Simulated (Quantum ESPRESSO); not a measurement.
# CaO (Lime): the gap against the share of exact exchange, part 3 of 3

Aim: the gap of CaO (Lime) for a series of mixing parameters, and the slope.

Quantum ESPRESSO 7.5; DFT PBE, scalar-relativistic, plane waves, PseudoDojo norm-conserving pseudopotentials, table sr-pbe-0.4.1-standard (the session's first sound run).

So far. Step 7 (Hybrid run, α = 0.2): At α = 0.2 the gap is 4.965 eV, +332 meV from α = 0.15.

## (8) Hybrid run, α = 0.25

Level of this step: DFT HSE-type hybrid, scalar-relativistic, plane waves, PseudoDojo norm-conserving pseudopotentials, table sr-pbe-0.4.1-standard (Quantum ESPRESSO).

Against step 7, at the same geometry, the exact exchange changes.

File scf.in:

```
&CONTROL
  calculation = 'scf'
  prefix      = 'x'
  outdir      = './tmp'
  pseudo_dir  = './pseudo'
  tprnfor     = .false.
  tstress     = .false.
/
&SYSTEM
  ibrav        = 0
  nat          = 2
  ntyp         = 2
  ecutwfc      = 84.0
  input_dft    = 'hse'
  occupations  = 'fixed'
  nbnd         = 10
  nqx1         = 3
  nqx2         = 3
  nqx3         = 3
  ecutfock     = 126
  exx_fraction = 0.25
/
&ELECTRONS
  conv_thr         = 1.0d-08
  mixing_beta      = 0.7
  electron_maxstep = 100
/
ATOMIC_SPECIES
 Ca     40.0780  Ca.upf
 O      15.9990  O.upf
CELL_PARAMETERS angstrom
     0.000000000    2.406500000    2.406500000
     2.406500000    0.000000000    2.406500000
     2.406500000    2.406500000    0.000000000
ATOMIC_POSITIONS crystal
 Ca     0.000000000   0.000000000   0.000000000
 O      0.500000000   0.500000000   0.500000000
K_POINTS automatic
 6 6 6 0 0 0
```

On the command line:

```console
> OMP_NUM_THREADS=1 mpirun -n 8 pw.x -nk 8 -in scf.in > scf.out
```

The log of the run:

```text
[banner, memory and clock lines left out]
Program PWSCF v.7.5

     IMPORTANT: XC functional enforced from input :
     Exchange-correlation= HSE
                           (   1   4  12   4   0   0   0)
     EXX-fraction              =        0.25
     Any further DFT definition will be discarded
     Please, verify this is what you really want

     EXX fraction changed:   0.25
     Message from routine setup :
     BEWARE: nonlinear core correction is not consistent with hybrid XC
[...]
estimated scf accuracy    <          7.3E-09 Ry

     convergence has been achieved in   1 iterations

     Using ACE for calculation of exact exchange
     ACE projected onto    10 (nbndproj) and applied to    10 (nbnd) bands

!!   total energy              =    -109.50357762 Ry
     Harris-Foulkes estimate   =    -109.50357762 Ry
     est. exchange err (dexx)  =          8.2E-10 Ry
     - averaged Fock potential =       7.20477985 Ry
     + Fock energy (ACE)       =      -3.60240386 Ry

     EXX self-consistency reached

     XML data file, charge density, pseudopotentials, collected wavefunctions
```

The job ended after 19 s (8 MPI ranks of Intel Xeon at 2.60GHz (Ice Lake), shared host; peak memory 0.46 GiB; 2.4 min of CPU time).

At α = 0.25 the gap is 5.302 eV, +337 meV from α = 0.2.

## (9) Hybrid run, α = 0.3

Against step 8, at the same geometry, the exact exchange changes.

scf.in: that of step 8 with these lines changed.

```diff
@@ -20,3 +20,3 @@
   ecutfock     = 126
-  exx_fraction = 0.25
+  exx_fraction = 0.3
 /
```

The log of the run:

```text
[banner, memory and clock lines left out]
Program PWSCF v.7.5

     IMPORTANT: XC functional enforced from input :
     Exchange-correlation= HSE
                           (   1   4  12   4   0   0   0)
     EXX-fraction              =        0.25
     Any further DFT definition will be discarded
     Please, verify this is what you really want

     EXX fraction changed:   0.30
     Message from routine setup :
     BEWARE: nonlinear core correction is not consistent with hybrid XC
[...]
estimated scf accuracy    <          6.3E-11 Ry

     convergence has been achieved in   3 iterations

     Using ACE for calculation of exact exchange
     ACE projected onto    10 (nbndproj) and applied to    10 (nbnd) bands

!!   total energy              =    -109.25090400 Ry
     Harris-Foulkes estimate   =    -109.25090400 Ry
     est. exchange err (dexx)  =          2.3E-09 Ry
     - averaged Fock potential =       8.64903130 Ry
     + Fock energy (ACE)       =      -4.32452360 Ry

     EXX self-consistency reached

     XML data file, charge density, pseudopotentials, collected wavefunctions
```

Run time: 18 s. Hardware: 8 MPI ranks; peak memory 0.46 GiB.

At α = 0.3 the gap is 5.642 eV, +340 meV from α = 0.25.

## (10) Hybrid run, α = 0.35

Against step 9, at the same geometry, the exact exchange changes.

scf.in: that of step 9 with these lines changed.

```diff
@@ -20,3 +20,3 @@
   ecutfock     = 126
-  exx_fraction = 0.3
+  exx_fraction = 0.35
 /
```

The log of the run:

```text
[banner, memory and clock lines left out]
Program PWSCF v.7.5

     IMPORTANT: XC functional enforced from input :
     Exchange-correlation= HSE
                           (   1   4  12   4   0   0   0)
     EXX-fraction              =        0.25
     Any further DFT definition will be discarded
     Please, verify this is what you really want

     EXX fraction changed:   0.35
     Message from routine setup :
     BEWARE: nonlinear core correction is not consistent with hybrid XC
[...]
estimated scf accuracy    <          5.4E-11 Ry

     convergence has been achieved in   3 iterations

     Using ACE for calculation of exact exchange
     ACE projected onto    10 (nbndproj) and applied to    10 (nbnd) bands

!!   total energy              =    -108.99869438 Ry
     Harris-Foulkes estimate   =    -108.99869438 Ry
     est. exchange err (dexx)  =          4.5E-09 Ry
     - averaged Fock potential =      10.09426293 Ry
     + Fock energy (ACE)       =      -5.04714338 Ry

     EXX self-consistency reached

     XML data file, charge density, pseudopotentials, collected wavefunctions
```

Elapsed: 18 s, on 8 MPI ranks; peak memory 0.46 GiB; 2.4 min of CPU time.

At α = 0.35 the gap is 5.986 eV, +344 meV from α = 0.3.

## (11) Hybrid run, α = 0.4

The geometry of step 10 again, with the exact exchange changed.

scf.in: that of step 10 with these lines changed.

```diff
@@ -20,3 +20,3 @@
   ecutfock     = 126
-  exx_fraction = 0.35
+  exx_fraction = 0.4
 /
```

The log of the run:

```text
[banner, memory and clock lines left out]
Program PWSCF v.7.5

     IMPORTANT: XC functional enforced from input :
     Exchange-correlation= HSE
                           (   1   4  12   4   0   0   0)
     EXX-fraction              =        0.25
     Any further DFT definition will be discarded
     Please, verify this is what you really want

     EXX fraction changed:   0.40
     Message from routine setup :
     BEWARE: nonlinear core correction is not consistent with hybrid XC
[...]
convergence has been achieved in   1 iterations

     Using ACE for calculation of exact exchange
     ACE projected onto    10 (nbndproj) and applied to    10 (nbnd) bands
     BEWARE: negative dexx:  -0.788E-09

!!   total energy              =    -108.74693489 Ry
     Harris-Foulkes estimate   =    -108.74693489 Ry
     est. exchange err (dexx)  =          7.9E-10 Ry
     - averaged Fock potential =      11.54044624 Ry
     + Fock energy (ACE)       =      -5.77023786 Ry

     EXX self-consistency reached

     XML data file, charge density, pseudopotentials, collected wavefunctions
```

It took 20 s on 8 MPI ranks; peak memory 0.46 GiB; 2.7 min of CPU time.

At α = 0.4 the gap is 6.334 eV, +348 meV from α = 0.35.

## (12) Hybrid run, α = 0.45

Against step 11, at the same geometry, the exact exchange changes.

scf.in: that of step 11 with these lines changed.

```diff
@@ -20,3 +20,3 @@
   ecutfock     = 126
-  exx_fraction = 0.4
+  exx_fraction = 0.45
 /
```

The log of the run:

```text
[banner, memory and clock lines left out]
Program PWSCF v.7.5

     IMPORTANT: XC functional enforced from input :
     Exchange-correlation= HSE
                           (   1   4  12   4   0   0   0)
     EXX-fraction              =        0.25
     Any further DFT definition will be discarded
     Please, verify this is what you really want

     EXX fraction changed:   0.45
     Message from routine setup :
     BEWARE: nonlinear core correction is not consistent with hybrid XC
[...]
estimated scf accuracy    <          4.8E-09 Ry

     convergence has been achieved in   1 iterations

     Using ACE for calculation of exact exchange
     ACE projected onto    10 (nbndproj) and applied to    10 (nbnd) bands

!!   total energy              =    -108.49561240 Ry
     Harris-Foulkes estimate   =    -108.49561240 Ry
     est. exchange err (dexx)  =          1.7E-09 Ry
     - averaged Fock potential =      12.98743130 Ry
     + Fock energy (ACE)       =      -6.49373827 Ry

     EXX self-consistency reached

     XML data file, charge density, pseudopotentials, collected wavefunctions
```

Wall time 20 s (8 MPI ranks); peak memory 0.46 GiB.

At α = 0.45 the gap is 6.684 eV, +351 meV from α = 0.4.

## (13) Results

- α = 0.01: gap 3.725 eV
- α = 0.05: gap 3.981 eV
- α = 0.1: gap 4.305 eV
- α = 0.15: gap 4.633 eV
- α = 0.2: gap 4.965 eV
- α = 0.25: gap 5.302 eV
- α = 0.3: gap 5.642 eV
- α = 0.35: gap 5.986 eV
- α = 0.4: gap 6.334 eV
- α = 0.45: gap 6.684 eV

What this shows: The gap grows almost linearly with the share α of exact exchange: E_g = 3.64 eV + 6.73 eV · α, with a largest miss of 22 meV. The exchange is screened beyond 1/ω with ω = 0.106 per bohr, so only its short-range part is mixed in. The gap is read on the 6×6×6 mesh, with exchange summed on 3×3×3 points; an extremum off the mesh would lower it, and a coarse exchange sum shifts gap and slope. Total energies of these runs are not comparable with the semilocal one. The pseudopotentials and their core corrections were made with PBE.

[Launcher and loader lines and one remark on files are left out of these logs.]

[Logs are printed without paths, hosts, clocks, repeated set-up lines and the standing remarks that a program may print on its own settings, such as how far it seeks lower states.]

[Hosts, paths, dates, database ids (printed as entryN), source tags and the programs' standing remarks are cut or masked in the printed files.]
